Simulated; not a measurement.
# Charge state 0 of V_Mg in MgO (Fm-3m)

Aim: the structure, spin and electronic states of V_Mg in MgO (Fm-3m) with charge 0. The model is a cell of 64 host atoms with 1 Mg taken out.

Calculated with an electronic-structure code; plane-wave PAW DFT, PBEsol; relaxation and single points of a defect supercell.

### 1. The starting structure

The cell holds 63 atoms: 31 Mg and 32 O. Its edges and angles: a = 8.428 Å, b = 8.428 Å, c = 8.428 Å, α = 90.0°, β = 90.0°, γ = 90.0°. It derives from MgO (space group Fm-3m). Nearest the centre at fractional (0.500, 0.500, 0.500): O31 at 2.11 Å, O62 at 2.11 Å, O61 at 2.11 Å, O60 at 2.11 Å, O53 at 2.11 Å, O46 at 2.11 Å, Mg19 at 2.98 Å, Mg12 at 2.98 Å.

Known beforehand: the electronic dielectric constant, 3.25, and the static one, 10.36, from a response run on this crystal (DFPT, PBEsol) at that run's own cell.

The cell's shortest repeat is 8.4 Å.

The total moment is held at 2 μB.

### 2. Relaxing the atoms, PBEsol

Random displacements of about 0.05 Å break the site symmetry at the start, so that the relaxation can reach a distorted minimum if there is one. Forces are taken at the zone centre alone. The moment is locked at 2 μB to get this spin state; other moments, where tried, are runs of their own.

File q0_M2.relax_smeared/input.yaml:

```yaml
crystal:
  lattice:
    - [8.42797294, 0.0, 0.0]
    - [0.0, 8.42797294, 0.0]
    - [0.0, 0.0, 8.42797294]
  atoms:
    - { symbol: Mg, position: [0.0, 0.0, 0.0] }
    - { symbol: Mg, position: [0.0, 0.25, 0.25] }
    - { symbol: Mg, position: [0.25, 0.0, 0.25] }
    - { symbol: Mg, position: [0.25, 0.25, 0.0] }
    - { symbol: O, position: [0.0, 0.0, 0.25] }
    - { symbol: O, position: [0.0, 0.25, 0.0] }
    - { symbol: O, position: [0.25, 0.0, 0.0] }
    - { symbol: O, position: [0.25, 0.25, 0.25] }
    - { symbol: Mg, position: [0.0, 0.0, 0.5] }
    - { symbol: Mg, position: [0.0, 0.25, 0.75] }
    - { symbol: Mg, position: [0.25, 0.0, 0.75] }
    - { symbol: Mg, position: [0.25, 0.25, 0.5] }
    - { symbol: O, position: [0.0, 0.0, 0.75] }
    - { symbol: O, position: [0.0, 0.25, 0.5] }
    - { symbol: O, position: [0.25, 0.0, 0.5] }
    - { symbol: O, position: [0.25, 0.25, 0.75] }
    - { symbol: Mg, position: [0.0, 0.5, 0.0] }
    - { symbol: Mg, position: [0.0, 0.75, 0.25] }
    - { symbol: Mg, position: [0.25, 0.5, 0.25] }
    - { symbol: Mg, position: [0.25, 0.75, 0.0] }
    - { symbol: O, position: [0.0, 0.5, 0.25] }
    - { symbol: O, position: [0.0, 0.75, 0.0] }
    - { symbol: O, position: [0.25, 0.5, 0.0] }
    - { symbol: O, position: [0.25, 0.75, 0.25] }
    - { symbol: Mg, position: [0.0, 0.5, 0.5] }
    - { symbol: Mg, position: [0.0, 0.75, 0.75] }
    - { symbol: Mg, position: [0.25, 0.5, 0.75] }
    - { symbol: Mg, position: [0.25, 0.75, 0.5] }
    - { symbol: O, position: [0.0, 0.5, 0.75] }
    - { symbol: O, position: [0.0, 0.75, 0.5] }
    - { symbol: O, position: [0.25, 0.5, 0.5] }
    - { symbol: O, position: [0.25, 0.75, 0.75] }
    - { symbol: Mg, position: [0.5, 0.0, 0.0] }
    - { symbol: Mg, position: [0.5, 0.25, 0.25] }
    - { symbol: Mg, position: [0.75, 0.0, 0.25] }
    - { symbol: Mg, position: [0.75, 0.25, 0.0] }
    - { symbol: O, position: [0.5, 0.0, 0.25] }
    - { symbol: O, position: [0.5, 0.25, 0.0] }
    - { symbol: O, position: [0.75, 0.0, 0.0] }
    - { symbol: O, position: [0.75, 0.25, 0.25] }
    - { symbol: Mg, position: [0.5, 0.0, 0.5] }
    - { symbol: Mg, position: [0.5, 0.25, 0.75] }
    - { symbol: Mg, position: [0.75, 0.0, 0.75] }
    - { symbol: Mg, position: [0.75, 0.25, 0.5] }
    - { symbol: O, position: [0.5, 0.0, 0.75] }
    - { symbol: O, position: [0.5, 0.25, 0.5] }
    - { symbol: O, position: [0.75, 0.0, 0.5] }
    - { symbol: O, position: [0.75, 0.25, 0.75] }
    - { symbol: Mg, position: [0.5, 0.5, 0.0] }
    - { symbol: Mg, position: [0.5, 0.75, 0.25] }
    - { symbol: Mg, position: [0.75, 0.5, 0.25] }
    - { symbol: Mg, position: [0.75, 0.75, 0.0] }
    - { symbol: O, position: [0.5, 0.5, 0.25] }
    - { symbol: O, position: [0.5, 0.75, 0.0] }
    - { symbol: O, position: [0.75, 0.5, 0.0] }
    - { symbol: O, position: [0.75, 0.75, 0.25] }
    - { symbol: Mg, position: [0.5, 0.75, 0.75] }
    - { symbol: Mg, position: [0.75, 0.5, 0.75] }
    - { symbol: Mg, position: [0.75, 0.75, 0.5] }
    - { symbol: O, position: [0.5, 0.5, 0.75] }
    - { symbol: O, position: [0.5, 0.75, 0.5] }
    - { symbol: O, position: [0.75, 0.5, 0.5] }
    - { symbol: O, position: [0.75, 0.75, 0.75] }
  host:
    repeats: [2, 2, 2]
    atoms:
      - { symbol: Mg, position: [0.0, 0.0, 0.0] }
      - { symbol: Mg, position: [0.0, 0.5, 0.5] }
      # ... 6 more atoms of the perfect host
basis:
  ecutwfc: 420
  xc_grid: 2
hamiltonian:
  xc: pbesol
kpoints:
  mp_grid: { grid: [1, 1, 1] }
magnetization:
  spin_polarized: true
  initial_magnetization: 2
  spin_locking: { lock_magnetization: hard }
scf:
  occupations: { method: fermi_dirac, width: 0.01 }
  max_iter: 60
output:
  forces: true
  charged_corrections:
    epsilon: 3.25
    static_epsilon: 10.36
    defect_position: [0.5, 0.5, 0.5]
relax:
  f_tol: 0.01
  max_steps: 80
  random_displacement: { amplitude: 0.05, seed: 9899 }
checkpoint:
  write: "../q0_M2.relax_smeared.run"
  compress: false
  write_wavefunctions: true
  write_every: 100000
```

Command:

```console
> dft run input.yaml --threads 4 --pin off --max-ram 9420MiB --backend cpu --events-out ev --progress --plain --runs-dir out
```

Numbers of over 12 decimals in the logs are rounded to 6 here.

The program printed:

```text
[... repeated set-up lines and file paths are left out, and long positions are rounded to six places ...]
Engine: dft, aarch64-unknown-linux-gnu
Pseudopotentials: kind: paw
Pseudopotential: Mg, paw, valence charge 10, recommended cutoff 420 eV (normal), Mg.paw
Pseudopotential: O, paw, valence charge 6, recommended cutoff 420 eV (normal), O.paw
Functional definition: PBEsol
  exchange = pbesol_x
  correlation = pbesol_c
Crystal: 63 atoms, lattice volume = 598.645 Å³
Basis set: ecut = 420 eV, 11753 PW (Γ), exchange–correlation on 120×120×120 points (8 copies of the dense FFT grid, shifted against one another)
Bands: 315, of which v1, the nominal top of the filled ones, is band 251 counted from 1 (250 counted from 0)
Symmetry: 1 space group operations
k-points: 1
Non-local potential: Mg, projectors of the file, l = 0: 3, l = 1: 2, l = 2: 1
Non-local potential: O, projectors of the file, l = 0: 2, l = 1: 2, l = 2: 1
PAW form: soft (Blöchl's): semilocal exchange-correlation on the pseudo side does not see the compensation charge
PAW frozen core: Mg, regenerated for the run's functional, and the local potential with it (the file was generated under x = pbe(κ = 0.804, μ = 0.219515), c = pbe(β = 0.066725))
PAW frozen core: O, regenerated for the run's functional, and the local potential with it (the file was generated under x = pbe(κ = 0.804, μ = 0.219515), c = pbe(β = 0.066725))
PAW one-centre angular grid: Mg, 110 points (default); XC on 64 Gauss nodes
PAW one-centre angular grid: O, 110 points (default); XC on 64 Gauss nodes
Initial density: superposition of atomic densities (chi_scale 0.1, normalization cell, long waves kept (reshape's long-wave potential 0.39 eV rms))
Starting moments: Σ|m| = 2 μB on 63 of 63 sites
Initial wavefunctions: pseudopotential atomic-orbital guess
Functional: x = pbesol(κ = 0.804, μ = 0.123457), c = pbesol(β = 0.046)
SCF iter   1: F=—  HF=-77308.537855 eV  |F-HF|=—  |Δ(HF+E_count)|=         —  Δρ=4.73e-2 (↑3.35e-2 ↓4.73e-2)  dr2=2.32e1  dr2_m=1.03e0  M=2.000 μB ∫|m|=2.093 μB  β_m=0.30  ethr=3.10e-3  ⟨swp⟩=6.0  Hψ=2704  notcnv=0  defer=25
preconditioner: auto → Resta (q_TF=auto, 2.649 Å⁻¹)  ε∞=3.5  [insulator: Δε(μ)=0.094 eV  Ē_g=15.269 eV  σ=0.010 eV  W_gap=0.98  n_scr=178 (ndim 8)  ℏωp=24.2 eV  f_vac=0.002  D(μ)=1.82/eV (n_scr^D=0)  ε∞_Penn≈3.5]
spin=Collinear: Resta preconditioning applied to the charge; magnetization (m = ρ↑ − ρ↓) channel mixes plain (no charge-response kernel on spin).
SCF iter   2: F=—  HF=-77306.291162 eV  |F-HF|=—  |Δ(HF+E_count)|=    2.25e0  Δρ=3.90e-2 (↑2.37e-2 ↓3.90e-2)  dr2=1.60e1  dr2_m=1.04e0  M=2.000 μB ∫|m|=2.126 μB  β_m=0.41  ethr=3.10e-3  ⟨swp⟩=2.0  Hψ=748  notcnv=0  defer=114
SCF iter   3: F=—  HF=-77306.071665 eV  |F-HF|=—  |Δ(HF+E_count)|=   2.19e-1  Δρ=3.20e-2 (↑1.62e-2 ↓3.20e-2)  dr2=1.10e1  dr2_m=8.21e-1  M=2.000 μB ∫|m|=2.156 μB  β_m=0.43  ethr=3.10e-3  ⟨swp⟩=2.0  Hψ=756  notcnv=0  defer=114
SCF iter   4: F=—  HF=-77305.440570 eV  |F-HF|=—  |Δ(HF+E_count)|=   6.31e-1  Δρ=2.29e-2 (↑5.20e-3 ↓2.29e-2)  dr2=4.74e0  dr2_m=6.21e-1  M=2.000 μB ∫|m|=2.228 μB  β_m=0.47  ethr=2.20e-3  ⟨swp⟩=2.5  Hψ=785  notcnv=0  defer=114
SCF iter   5: F=—  HF=-77305.456690 eV  |F-HF|=—  |Δ(HF+E_count)|=   1.61e-2  Δρ=2.40e-2 (↑3.58e-3 ↓2.40e-2)  dr2=6.02e0  dr2_m=6.78e-1  M=2.000 μB ∫|m|=2.184 μB  β_m=0.37  ethr=9.45e-4  ⟨swp⟩=2.0  Hψ=932  notcnv=0  defer=114
SCF iter   6: F=—  HF=-77305.180925 eV  |F-HF|=—  |Δ(HF+E_count)|=   2.76e-1  Δρ=1.81e-2 (↑2.39e-3 ↓1.81e-2)  dr2=2.87e0  dr2_m=3.95e-1  M=2.000 μB ∫|m|=2.180 μB  β_m=0.38  ethr=9.45e-4  ⟨swp⟩=2.0  Hψ=558  notcnv=0  defer=114
SCF iter   7: F=—  HF=-77305.207114 eV  |F-HF|=—  |Δ(HF+E_count)|=   2.62e-2  Δρ=1.38e-2 (↑1.60e-3 ↓1.38e-2)  dr2=1.56e0  dr2_m=2.41e-1  M=2.000 μB ∫|m|=2.180 μB  β_m=0.28  ethr=5.72e-4  ⟨swp⟩=1.5  Hψ=727  notcnv=0  defer=114
SCF iter   8: F=—  HF=-77305.205630 eV  |F-HF|=—  |Δ(HF+E_count)|=   1.48e-3  Δρ=1.57e-2 (↑9.76e-4 ↓1.57e-2)  dr2=1.94e0  dr2_m=3.34e-1  M=2.000 μB ∫|m|=2.201 μB  β_m=0.28  ethr=3.10e-4  ⟨swp⟩=1.0  Hψ=516  notcnv=0  defer=114
SCF iter   9: F=—  HF=-77305.140100 eV  |F-HF|=—  |Δ(HF+E_count)|=   6.55e-2  Δρ=1.06e-2 (↑6.68e-4 ↓1.06e-2)  dr2=8.80e-1  dr2_m=1.56e-1  M=2.000 μB ∫|m|=2.172 μB  β_m=0.62  ethr=3.10e-4  ⟨swp⟩=1.0  Hψ=516  notcnv=0  defer=114
SCF iter  10: F=—  HF=-77305.187062 eV  |F-HF|=—  |Δ(HF+E_count)|=   4.70e-2  Δρ=1.81e-2 (↑6.36e-4 ↓1.81e-2)  dr2=2.63e0  dr2_m=4.35e-1  M=2.000 μB ∫|m|=2.208 μB  β_m=0.46  ethr=1.75e-4  ⟨swp⟩=2.5  Hψ=626  notcnv=0  defer=114  recentre
SCF iter  11: F=—  HF=-77305.160617 eV  |F-HF|=—  |Δ(HF+E_count)|=   2.64e-2  Δρ=1.48e-2 (↑5.02e-4 ↓1.48e-2)  dr2=1.80e0  dr2_m=2.91e-1  M=2.000 μB ∫|m|=2.193 μB  β_m=0.26  ethr=1.75e-4  ⟨swp⟩=1.5  Hψ=519  notcnv=0  defer=114
SCF iter  12: F=—  HF=-77305.134298 eV  |F-HF|=—  |Δ(HF+E_count)|=   2.63e-2  Δρ=9.22e-3 (↑3.19e-4 ↓9.22e-3)  dr2=6.85e-1  dr2_m=1.13e-1  M=2.000 μB ∫|m|=2.168 μB  β_m=0.42  ethr=1.75e-4  ⟨swp⟩=1.0  Hψ=621  notcnv=0  defer=114
SCF iter  13: F=—  HF=-77305.132117 eV  |F-HF|=—  |Δ(HF+E_count)|=   2.18e-3  Δρ=7.18e-3 (↑2.37e-4 ↓7.18e-3)  dr2=4.11e-1  dr2_m=6.92e-2  M=2.000 μB ∫|m|=2.162 μB  β_m=0.25  ethr=1.36e-4  ⟨swp⟩=1.0  Hψ=516  notcnv=0  defer=114
SCF iter  14: F=—  HF=-77305.132977 eV  |F-HF|=—  |Δ(HF+E_count)|=   8.60e-4  Δρ=7.53e-3 (↑1.59e-4 ↓7.53e-3)  dr2=4.58e-1  dr2_m=7.70e-2  M=2.000 μB ∫|m|=2.166 μB  β_m=0.35  ethr=8.19e-5  ⟨swp⟩=1.0  Hψ=516  notcnv=0  defer=114
SCF iter  15: F=—  HF=-77305.126017 eV  |F-HF|=—  |Δ(HF+E_count)|=   6.96e-3  Δρ=2.27e-3 (↑9.58e-5 ↓2.27e-3)  dr2=3.69e-2  dr2_m=7.11e-3  M=2.000 μB ∫|m|=2.157 μB  β_m=0.40  ethr=8.19e-5  ⟨swp⟩=1.0  Hψ=516  notcnv=0  defer=114
SCF iter  16: F=—  HF=-77305.142409 eV  |F-HF|=—  |Δ(HF+E_count)|=   1.64e-2  Δρ=1.08e-2 (↑3.56e-4 ↓1.08e-2)  dr2=9.24e-1  dr2_m=1.53e-1  M=2.000 μB ∫|m|=2.175 μB  β_m=0.57  ethr=7.34e-6  ⟨swp⟩=2.5  Hψ=746  notcnv=0  defer=114
SCF iter  17: F=—  HF=-77305.133963 eV  |F-HF|=—  |Δ(HF+E_count)|=   8.45e-3  Δρ=8.42e-3 (↑2.81e-4 ↓8.42e-3)  dr2=5.77e-1  dr2_m=9.35e-2  M=2.000 μB ∫|m|=2.167 μB  β_m=0.38  ethr=7.34e-6  ⟨swp⟩=2.5  Hψ=734  notcnv=0  defer=114
SCF iter  18: F=—  HF=-77305.127701 eV  |F-HF|=—  |Δ(HF+E_count)|=   6.26e-3  Δρ=4.69e-3 (↑1.19e-4 ↓4.69e-3)  dr2=1.77e-1  dr2_m=2.94e-2  M=2.000 μB ∫|m|=2.159 μB  β_m=0.26  ethr=7.34e-6  ⟨swp⟩=2.0  Hψ=543  notcnv=0  defer=114
SCF iter  19: F=—  HF=-77305.126160 eV  |F-HF|=—  |Δ(HF+E_count)|=   1.54e-3  Δρ=2.02e-3 (↑6.38e-5 ↓2.02e-3)  dr2=3.21e-2  dr2_m=5.50e-3  M=2.000 μB ∫|m|=2.158 μB  β_m=0.29  ethr=7.34e-6  ⟨swp⟩=1.0  Hψ=516  notcnv=0  defer=114
SCF iter  20: F=—  HF=-77305.125815 eV  |F-HF|=—  |Δ(HF+E_count)|=   3.45e-4  Δρ=4.33e-4 (↑4.15e-5 ↓4.33e-4)  dr2=1.40e-3  dr2_m=2.63e-4  M=2.000 μB ∫|m|=2.157 μB  β_m=0.33  ethr=6.40e-6  ⟨swp⟩=1.0  Hψ=516  notcnv=0  defer=114
SCF iter  21: F=—  HF=-77305.125655 eV  |F-HF|=—  |Δ(HF+E_count)|=   1.60e-4  Δρ=3.96e-4 (↑3.00e-5 ↓3.96e-4)  dr2=1.17e-3  dr2_m=2.19e-4  M=2.000 μB ∫|m|=2.158 μB  β_m=0.31  ethr=2.79e-7  ⟨swp⟩=2.0  Hψ=671  notcnv=0  defer=114
SCF iter  22: F=—  HF=-77305.125662 eV  |F-HF|=—  |Δ(HF+E_count)|=   6.19e-6  Δρ=4.36e-4 (↑1.61e-5 ↓4.36e-4)  dr2=1.49e-3  dr2_m=2.61e-4  M=2.000 μB ∫|m|=2.158 μB  β_m=0.35  ethr=2.34e-7  ⟨swp⟩=1.0  Hψ=516  notcnv=0  defer=114
SCF iter  23: F=—  HF=-77305.125649 eV  |F-HF|=—  |Δ(HF+E_count)|=   1.27e-5  Δρ=1.87e-4 (↑7.43e-6 ↓1.87e-4)  dr2=2.85e-4  dr2_m=4.71e-5  M=2.000 μB ∫|m|=2.157 μB  β_m=0.37  ethr=2.34e-7  ⟨swp⟩=1.0  Hψ=516  notcnv=0  defer=114
SCF iter  24: F=—  HF=-77305.125646 eV  |F-HF|=—  |Δ(HF+E_count)|=   2.78e-6  Δρ=4.35e-5 (↑4.05e-6 ↓4.35e-5)  dr2=1.35e-5  dr2_m=2.54e-6  M=2.000 μB ∫|m|=2.157 μB  β_m=0.37  ethr=5.67e-8  ⟨swp⟩=1.0  Hψ=516  notcnv=0  defer=114
SCF iter  25: F=—  HF=-77305.125648 eV  |F-HF|=—  |Δ(HF+E_count)|=   1.96e-6  Δρ=1.28e-4 (↑4.50e-6 ↓1.28e-4)  dr2=1.31e-4  dr2_m=2.17e-5  M=2.000 μB ∫|m|=2.157 μB  β_m=0.37  ethr=2.69e-9  ⟨swp⟩=2.0  Hψ=694  notcnv=0  defer=114
SCF iter  26: F=—  HF=-77305.125646 eV  |F-HF|=—  |Δ(HF+E_count)|=   1.88e-6  Δρ=4.04e-5 (↑2.71e-6 ↓4.04e-5)  dr2=1.31e-5  dr2_m=2.12e-6  M=2.000 μB ∫|m|=2.157 μB  β_m=0.27  ethr=2.69e-9  ⟨swp⟩=2.0  Hψ=616  notcnv=0  defer=114
SCF iter  27: F=—  HF=-77305.125648 eV  |F-HF|=—  |Δ(HF+E_count)|=   1.84e-6  Δρ=1.54e-4 (↑2.85e-6 ↓1.54e-4)  dr2=1.93e-4  dr2_m=3.21e-5  M=2.000 μB ∫|m|=2.157 μB  β_m=0.15  ethr=2.61e-9  ⟨swp⟩=2.0  Hψ=523  notcnv=0  defer=114  recentre
SCF iter  28: F=—  HF=-77305.125646 eV  |F-HF|=—  |Δ(HF+E_count)|=   1.94e-6  Δρ=2.73e-5 (↑1.56e-6 ↓2.73e-5)  dr2=5.92e-6  dr2_m=1.02e-6  M=2.000 μB ∫|m|=2.157 μB  β_m=0.10  ethr=2.61e-9  ⟨swp⟩=2.0  Hψ=518  notcnv=0  defer=114
SCF iter  29: F=-77305.125646 eV  HF=-77305.125646 eV  |F-HF|=2.58e-8  |Δ(HF+E_count)|=   6.90e-8  Δρ=3.60e-6 (↑1.66e-6 ↓3.60e-6)  dr2=6.45e-8  dr2_m=2.05e-8  M=2.000 μB ∫|m|=2.157 μB  ethr=4.98e-10  ⟨swp⟩=2.0  Hψ=1258  notcnv=0
SCF 1 converged in 29 iterations: F = -77305.125646 eV  dr2 = 6.45e-8
  greatest PAW one-centre occupation: 1.000 electrons in one spin orbital (limit 2), on the Mg atom at site 24 (counted from 0), in its partial waves of l = 0
relax step   1: F+E_penalty+E_count = -77305.12564593 eV  Δ(F+E_penalty+E_count) = +0.000e0 eV  max|allowed force component| = 1.503e0 eV/Å  Δτ_max = 0.0000 Å  (29 SCF iters, dr2 threshold 2.50e-6 eV, accepted)
[... the SCF cycles and remarks between the steps are left out from here to the last step ...]
relax step   2: F+E_penalty+E_count = -77306.23933010 eV  Δ(F+E_penalty+E_count) = -1.114e0 eV  max|allowed force component| = 7.848e-1 eV/Å  Δτ_max = 0.0907 Å  (20 SCF iters, dr2 threshold 1.00e-4 eV, accepted)
relax step   3: F+E_penalty+E_count = -77306.86761607 eV  Δ(F+E_penalty+E_count) = -6.283e-1 eV  max|allowed force component| = 1.878e-1 eV/Å  Δτ_max = 0.0869 Å  (9 SCF iters, dr2 threshold 3.85e-5 eV, accepted)
relax step   4: F+E_penalty+E_count = -77306.87882552 eV  Δ(F+E_penalty+E_count) = -1.121e-2 eV  max|allowed force component| = 9.393e-3 eV/Å  Δτ_max = 0.0182 Å  (8 SCF iters, dr2 threshold 2.21e-6 eV, accepted)
iter 1 solved again at ethr=2.32e-11 eV; its pass at ethr=3.10e-3 eV (dr2=1.17e-7 eV) is discarded
SCF iter   1: F=—  HF=-77306.878826 eV  |F-HF|=—  |Δ(HF+E_count)|=         —  Δρ=3.02e-6 (↑2.76e-6 ↓3.02e-6)  dr2=1.17e-7  dr2_m=7.76e-9  M=2.000 μB ∫|m|=2.196 μB  β_m=0.30  ethr=2.32e-11  ⟨swp⟩=1.0  Hψ=1750  notcnv=0  defer=110
SCF iter   2: F=-77306.878826 eV  HF=-77306.878826 eV  |F-HF|=7.09e-9  |Δ(HF+E_count)|=   9.43e-9  Δρ=2.08e-6 (↑1.99e-6 ↓2.08e-6)  dr2=5.84e-8  dr2_m=3.96e-9  M=2.000 μB ∫|m|=2.196 μB  ethr=1.99e-11  ⟨swp⟩=2.0  Hψ=1458  notcnv=0
SCF 5 converged in 2 iterations: F = -77306.878826 eV  dr2 = 5.84e-8
relax step   5: F+E_penalty+E_count = -77306.87882554 eV  Δ(F+E_penalty+E_count) = -2.219e-8 eV  max|allowed force component| = 9.589e-3 eV/Å  Δτ_max = 0.0000 Å  (2 SCF iters, accepted)
NSCF: frozen V_eff on 1 k-points
the band table was solved once a step of the walk had ended and its energy, with any forces and stress, was formed, with the checks that follow a solve (2308 applications of the Hamiltonian). They found nothing against the state; [...]
SCF converged after 2 iterations
Magnetization: 2.0000 μB (252.0000 up, 250.0000 down)
Absolute magnetization: 2.1975 μB (∫|ρ↑−ρ↓|, with the PAW one-centre terms)
Spin contamination: 0.0014 ħ² per cell (⟨S²⟩ above its minimum at these occupations)
Per-site moments (μB) at R_I (Å): [(-0.000222843, 0.867297), (-0.000448238, 0.865896), (-0.000447654, 0.865844), [... 60 left out ...]
Free energy (F): -77306.878826 eV
Harris-Foulkes:  -77306.878826 eV  (|F-HF|=7.09e-9)
Internal energy: -77306.859730 eV  (E = F + TS)
E sigma→0 (E₀):  -77306.869278 eV
Entropy (-TS):   -0.019095 eV (-0.303 meV/atom)
Fermi energy:    7.758451 (↑ 10.014496, ↓ 7.758451) eV
--- Per-component energies (eV) ---
  E_band       = -9221.832998
  E_kinetic    = 8069.831608
  E_local      = -51069.331103  (includes V_loc(G=0)·N_el)
  E_nonlocal   = 4506.803477
  E_hartree    = 17720.441121
  E_xc         = -3288.313632
  E_vxc        = -4236.316091  (∫ρ·V_xc dr)
  E_paw        = -13577.189781  (= ΣΔE_a)
  E_vpaw       = -1933.779450  (= ΣTr[D̂ρ^β])
  E_aug_tail   = 0.080251  (compensation charges beyond the density's cutoff)
  E_ewald      = -39672.135615
  E_core_change = 2.953943  (= ΣΔE_core)
  E_smearing   = -0.019095  (= −TS)
  E_closure    = 0.000000  (closes the sum)
  Σ components = -77306.878826   (vs F -77306.878826, Δ=0.00e0)
--- Forces (eV/Å), atoms counted from 1 ---
  atom   1  Mg    -0.00081467    -0.00175533     0.00118315
  atom   2  Mg     0.00073411    -0.00073698     0.00159296
  [... 9 atoms left out ...]
  atom  12  Mg     0.00370362     0.00356035     0.00078773
  [... 6 atoms left out ...]
  atom  19  Mg    -0.00253773     0.00204553     0.00575640
  [... 11 atoms left out ...]
  atom  31  O     -0.00151560     0.00209087    -0.00196150
  [... 10 atoms left out ...]
  atom  42  Mg    -0.00081586     0.00510741    -0.00375099
  [... 1 atom left out ...]
  atom  44  Mg    -0.00048341    -0.00057889    -0.00081199
  [... 1 atom left out ...]
  atom  46  O     -0.00124141     0.00119164    -0.00024543
  [... 6 atoms left out ...]
  atom  53  O     -0.00066664    -0.00035748     0.00089350
  [... 6 atoms left out ...]
  atom  60  O     -0.00037567    -0.00102329     0.00053073
  atom  61  O      0.00043445    -0.00379276     0.00043390
  atom  62  O     -0.00590433     0.00073432    -0.00186891
  [... 1 atom left out ...]
  max |Σ_I F_I| component: 3.72e-5 eV/Å
--- Band table (eV) ---
  k-point 0 ↑: bands = ["-64.3078", "-64.3063", "-64.3061", "-64.3059", [... 307 left out ...] "19.7006", "19.7007", "19.7007", "19.8185"]
  k-point 0 ↓: bands = ["-64.3082", "-64.3067", "-64.3066", "-64.3064", [... 307 left out ...] "19.7225", "19.7226", "19.7226", "19.8366"]
--- Relaxed structure (5 steps of the walk, 5 accepted, 0 SCFs on fresh bases) ---
  F+E_penalty+E_count = -77306.87882554 eV   max|allowed force component| = 9.589e-3 eV/Å
  atoms:
    - { symbol: Mg, position: [-0.000483, 0.000782, 0.000550] }
    - { symbol: Mg, position: [-0.000514, 0.251715, 0.251480] }
    [... 9 atoms left out ...]
    - { symbol: Mg, position: [0.255344, 0.256622, 0.500551] }
    [... 6 atoms left out ...]
    - { symbol: Mg, position: [0.255446, 0.500739, 0.256406] }
    [... 11 atoms left out ...]
    - { symbol: O, position: [0.235755, 0.500747, 0.500579] }
    [... 10 atoms left out ...]
    - { symbol: Mg, position: [0.499506, 0.256609, 0.744695] }
    [... 1 atom left out ...]
    - { symbol: Mg, position: [0.743603, 0.256686, 0.500562] }
    [... 1 atom left out ...]
    - { symbol: O, position: [0.499503, 0.236989, 0.500560] }
    [... 6 atoms left out ...]
    - { symbol: O, position: [0.499521, 0.500762, 0.236774] }
    [... 6 atoms left out ...]
    - { symbol: O, position: [0.499505, 0.500762, 0.764319] }
    - { symbol: O, position: [0.499504, 0.764567, 0.500572] }
    - { symbol: O, position: [0.763307, 0.500763, 0.500577] }
    [... 1 atom left out ...]
```

It took 46 s on 4 threads of Arm Neoverse V2, shared host; peak memory 1.4 GiB.

(Part 1 of 3 ends here.)

[Logs are printed without paths, hosts, clocks, repeated set-up lines and the standing remarks that a program may print on its own settings, such as how far it seeks lower states.]

[Hosts, paths, dates, database ids (printed as entryN), source tags and the programs' standing remarks are cut or masked in the printed files.]

[A defect's name tells the site on which it was built; relaxed atoms can leave that site.]

[For some hosts the program warned that the k-mesh of the response run may be too coarse for force constants and the static dielectric constant; such warnings are not shown here.]
